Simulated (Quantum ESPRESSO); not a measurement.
# ZnSe (Stilleite): converging a phonon run, part 7 of 7

Aim: how the phonons of ZnSe (Stilleite) move with one setting, and at what cost.

Quantum ESPRESSO 7.5; DFT LDA, scalar-relativistic, plane waves, PseudoDojo norm-conserving pseudopotentials.

So far. Step 42 (The series together: ecutrho/ecutwfc): The optical modes lie up to 0.0 cm⁻¹ from the reference run of the series, and 0.04 cm⁻¹ in the run next to it. These are the frequencies of ph.x before the sum rule. Step 52 (Zone-centre response, conv_thr 1e-12 Ry): The highest optical mode without the LO-TO term lies at 219.3 cm⁻¹; 26 response iterations. The relaxed cell has a = 5.567 Å (conventional setting).

## (54) Linear response at Γ, tr2_ph 1e-10

It starts from a fresh copy of the ground state of step 51.

The input, ph.in:

```
phonons
&inputph
   prefix = 'x'
   outdir = './tmp'
   fildyn = 's.dyn'
   tr2_ph = 1.0d-10
   epsil = .true.
/
0.000000000000 0.000000000000 0.000000000000
```

Started as:

```console
OMP_NUM_THREADS=1 mpirun -n 4 ph.x -nk 4 -in ph.in > ph.out
```

Output:

```text
[banners, grids, parts of the stress and lines that vanish by symmetry left out]
[banner, memory and clock lines left out]
Program PHONON v.7.5

[...]
Exchange-correlation= PW
                           (   1   4   0   0   0   0   0)
[...]
kinetic-energy cut-off    =      86.0000  Ry
     charge density cut-off    =     344.0000  Ry
     convergence threshold     =      1.0E-10
[...]
Exchange-correlation= PW
                           (   1   4   0   0   0   0   0)
[...]
q = (   0.0000000   0.0000000   0.0000000 )
     25 Sym.Ops. (with q -> -q+G )
     G cutoff =  482.1078  (  31283 G-vectors)     FFT grid: ( 45, 45, 45)
     number of k points=    29
[...]
Mode symmetry, T_d (-43m)  point group:
[...]
Dielectric constant
[...]
iter #   3   av.it.:  16.4
      thresh= 1.030E-05 alpha_mix =  0.700 |ddv_scf|^2 =  3.775E-10
```

Elapsed: 74 s, on 4 MPI ranks of Arm Neoverse V1, shared host.

The run was cut off at its time limit.

## (55) Linear response at Γ, tr2_ph 1e-12

It starts from a fresh copy of the ground state of step 51.

ph.in, as its differences from that of step 54:

```diff
@@ -5,3 +5,3 @@
    fildyn = 's.dyn'
-   tr2_ph = 1.0d-10
+   tr2_ph = 1.0d-12
    epsil = .true.
```

Output:

```text
[banners, grids, parts of the stress and lines that vanish by symmetry left out]
[banner, memory and clock lines left out]
Program PHONON v.7.5

[...]
Exchange-correlation= PW
                           (   1   4   0   0   0   0   0)
[...]
kinetic-energy cut-off    =      86.0000  Ry
     charge density cut-off    =     344.0000  Ry
     convergence threshold     =      1.0E-12
[...]
Exchange-correlation= PW
                           (   1   4   0   0   0   0   0)
[...]
q = (   0.0000000   0.0000000   0.0000000 )
     25 Sym.Ops. (with q -> -q+G )
     G cutoff =  482.1078  (  31283 G-vectors)     FFT grid: ( 45, 45, 45)
     number of k points=    29
[...]
Mode symmetry, T_d (-43m)  point group:
[...]
Dielectric constant
[...]
iter #   3   av.it.:  16.4
      thresh= 1.030E-05 alpha_mix =  0.700 |ddv_scf|^2 =  3.775E-10
```

Elapsed: 77 s, on 4 MPI ranks.

The run was cut off at its time limit.

## (56) Zone-centre response, tr2_ph 1e-14

It starts from a fresh copy of the ground state of step 51.

ph.in, as its differences from that of step 55:

```diff
@@ -5,3 +5,3 @@
    fildyn = 's.dyn'
-   tr2_ph = 1.0d-12
+   tr2_ph = 1.0d-14
    epsil = .true.
```

Output:

```text
[banners, grids, parts of the stress and lines that vanish by symmetry left out]
[banner, memory and clock lines left out]
Program PHONON v.7.5

[...]
Exchange-correlation= PW
                           (   1   4   0   0   0   0   0)
[...]
kinetic-energy cut-off    =      86.0000  Ry
     charge density cut-off    =     344.0000  Ry
     convergence threshold     =      1.0E-14
[...]
Exchange-correlation= PW
                           (   1   4   0   0   0   0   0)
[...]
q = (   0.0000000   0.0000000   0.0000000 )
     25 Sym.Ops. (with q -> -q+G )
     G cutoff =  482.1078  (  31283 G-vectors)     FFT grid: ( 45, 45, 45)
     number of k points=    29
[...]
Mode symmetry, T_d (-43m)  point group:
[...]
Dielectric constant
[...]
iter #   3   av.it.:  16.4
      thresh= 1.030E-05 alpha_mix =  0.700 |ddv_scf|^2 =  3.775E-10
```

Wall time 81 s (4 MPI ranks).

The run was cut off at its time limit.

## (57) Zone-centre response, tr2_ph 1e-16

It starts from a fresh copy of the ground state of step 51.

ph.in, as its differences from that of step 56:

```diff
@@ -5,3 +5,3 @@
    fildyn = 's.dyn'
-   tr2_ph = 1.0d-14
+   tr2_ph = 1.0d-16
    epsil = .true.
```

Output:

```text
[banners, grids, parts of the stress and lines that vanish by symmetry left out]
[banner, memory and clock lines left out]
Program PHONON v.7.5

[...]
Exchange-correlation= PW
                           (   1   4   0   0   0   0   0)
[...]
kinetic-energy cut-off    =      86.0000  Ry
     charge density cut-off    =     344.0000  Ry
     convergence threshold     =      1.0E-16
[...]
Exchange-correlation= PW
                           (   1   4   0   0   0   0   0)
[...]
q = (   0.0000000   0.0000000   0.0000000 )
     25 Sym.Ops. (with q -> -q+G )
     G cutoff =  482.1078  (  31283 G-vectors)     FFT grid: ( 45, 45, 45)
     number of k points=    29
[...]
Mode symmetry, T_d (-43m)  point group:
[...]
Dielectric constant
[...]
iter #   3   av.it.:  16.4
      thresh= 1.030E-05 alpha_mix =  0.700 |ddv_scf|^2 =  3.775E-10
```

The job ended after 87 s (4 MPI ranks).

The run was cut off at its time limit.

## (58) Linear response at Γ, tr2_ph 1e-18

It starts from a fresh copy of the ground state of step 51.

ph.in, as its differences from that of step 57:

```diff
@@ -5,3 +5,3 @@
    fildyn = 's.dyn'
-   tr2_ph = 1.0d-16
+   tr2_ph = 1.0d-18
    epsil = .true.
```

Output:

```text
[banners, grids, parts of the stress and lines that vanish by symmetry left out]
[banner, memory and clock lines left out]
Program PHONON v.7.5

[...]
Exchange-correlation= PW
                           (   1   4   0   0   0   0   0)
[...]
kinetic-energy cut-off    =      86.0000  Ry
     charge density cut-off    =     344.0000  Ry
     convergence threshold     =      1.0E-18
[...]
Exchange-correlation= PW
                           (   1   4   0   0   0   0   0)
[...]
q = (   0.0000000   0.0000000   0.0000000 )
     25 Sym.Ops. (with q -> -q+G )
     G cutoff =  482.1078  (  31283 G-vectors)     FFT grid: ( 45, 45, 45)
     number of k points=    29
[...]
Mode symmetry, T_d (-43m)  point group:
[...]
Dielectric constant
[...]
[... iterations left out ...]
      iter #   4   av.it.:  16.5
      thresh= 1.943E-06 alpha_mix =  0.700 |ddv_scf|^2 =  5.371E-12
```

Run time: 96 s. Hardware: 4 MPI ranks.

The run was cut off at its time limit.

## (59) Linear response at Γ, tr2_ph 1e-20

It starts from a fresh copy of the ground state of step 51.

ph.in, as its differences from that of step 58:

```diff
@@ -5,3 +5,3 @@
    fildyn = 's.dyn'
-   tr2_ph = 1.0d-18
+   tr2_ph = 1.0d-20
    epsil = .true.
```

Output:

```text
[banners, grids, parts of the stress and lines that vanish by symmetry left out]
[banner, memory and clock lines left out]
Program PHONON v.7.5

[...]
Exchange-correlation= PW
                           (   1   4   0   0   0   0   0)
[...]
kinetic-energy cut-off    =      86.0000  Ry
     charge density cut-off    =     344.0000  Ry
     convergence threshold     =      1.0E-20
[...]
Exchange-correlation= PW
                           (   1   4   0   0   0   0   0)
[...]
q = (   0.0000000   0.0000000   0.0000000 )
     25 Sym.Ops. (with q -> -q+G )
     G cutoff =  482.1078  (  31283 G-vectors)     FFT grid: ( 45, 45, 45)
     number of k points=    29
[...]
Mode symmetry, T_d (-43m)  point group:
[...]
Dielectric constant
[...]
[... iterations left out ...]
      iter #   5   av.it.:  16.2
      thresh= 2.318E-07 alpha_mix =  0.700 |ddv_scf|^2 =  1.922E-13
```

Wall time 1.9 min (4 MPI ranks).

The run was cut off at its time limit.

## (60) Summary of results

```yaml
space_group_after_relaxation: F-43m
volume_per_atom: 21.6 Å³
gap_on_the_k_mesh: 1.25 eV
highest_optical_zone_centre_mode_no_lo_to_term: 219.3 cm⁻¹
highest_mode_moved_by_the_lo_to_term_probably_not_converged_in_the_k_mesh: 251.9 cm⁻¹
mean_high_frequency_dielectric_constant_probably_not_converged_in_the_k_mesh: 8.35
largest_born_charge_in_size_third_of_the_trace_probably_not_converged_in_the_k_mesh: 2.03 e
mean_static_dielectric_constant_probably_not_converged_in_the_k_mesh: 11.0
imaginary_optical_modes_at_the_zone_centre_no_q_mesh_in_this_session: none
shift_between_the_two_tightest_values_of_ecutwfc: 0.030 cm⁻¹
shift_between_the_two_tightest_values_of_k_divisions: 0.0100 cm⁻¹
shift_between_the_two_tightest_values_of_ecutrho_ecutwfc: 0.040 cm⁻¹
```

**Reading.** The step to the tightest ecutrho/ecutwfc moves no mode (acoustic ones at Γ apart) by more than 0.05 cm⁻¹, and from ecutrho/ecutwfc 8 on these modes hold within 1 cm⁻¹ of the tightest run. Over the series in ecutrho/ecutwfc the highest listed mode runs from 219.3 to 219.3 cm⁻¹. The step to the tightest k divisions moves no mode (acoustic ones at Γ apart) by more than 0.05 cm⁻¹, and from k divisions 2 on these modes hold within 1 cm⁻¹ of the tightest run. Over the series in k divisions the highest listed mode runs from 219.2 to 219.3 cm⁻¹ and the CPU time spans a factor of 16. The step to the tightest ecutwfc moves no mode (acoustic ones at Γ apart) by more than 0.05 cm⁻¹, and from ecutwfc 86 Ry on these modes hold within 1 cm⁻¹ of the tightest run. Over the series in ecutwfc the highest listed mode runs from 180.8 to 379.5 cm⁻¹ and the CPU time spans a factor of 7.7. At the LDA level the optical modes of ZnSe (Stilleite) at the zone centre (no LO-TO term) lie at 219 cm⁻¹. Along the directions run, the highest mode that the macroscopic field moves lies at 252 cm⁻¹. Lattice motion raises the mean dielectric constant from 8.348 to 11.01. The Born charges miss their sum rule by 0.051 e, a sign that the k mesh or the cutoff is short for the field response. ε∞, the Born charges and what follows from them are probably not converged in the k mesh. The Lyddane-Sachs-Teller relation holds: (ωLO/ωTO)² is 1.32 and ε₀/ε∞ is 1.32. These are harmonic frequencies at zero temperature: anharmonic shifts and linewidths and thermal expansion are left out.

Comparison with the measured values:

| quantity | measured | LDA PseudoDojo norm-conserving, Quantum ESPRESSO |
| --- | --- | --- |
| Raman mode, TO (cm⁻¹) | 207 | 219 (+5.9 %) |

Measured values from arxiv:2008.07187 (2020).

**Verdict.** The Raman mode is off by +5.9 %: fair agreement. The grades are ours: good and fair within 3 and 7 % for the Raman mode. For Raman mode the calculation has a static lattice, without zero-point motion or thermal expansion. Limits of convergence are named above.

[Host names and launcher messages were left out of these logs when they were recorded.]

[Logs are printed without paths, hosts, clocks, repeated set-up lines and the standing remarks that a program may print on its own settings, such as how far it seeks lower states.]

[Hosts, paths, dates, database ids (printed as entryN), source tags and the programs' standing remarks are cut or masked in the printed files.]
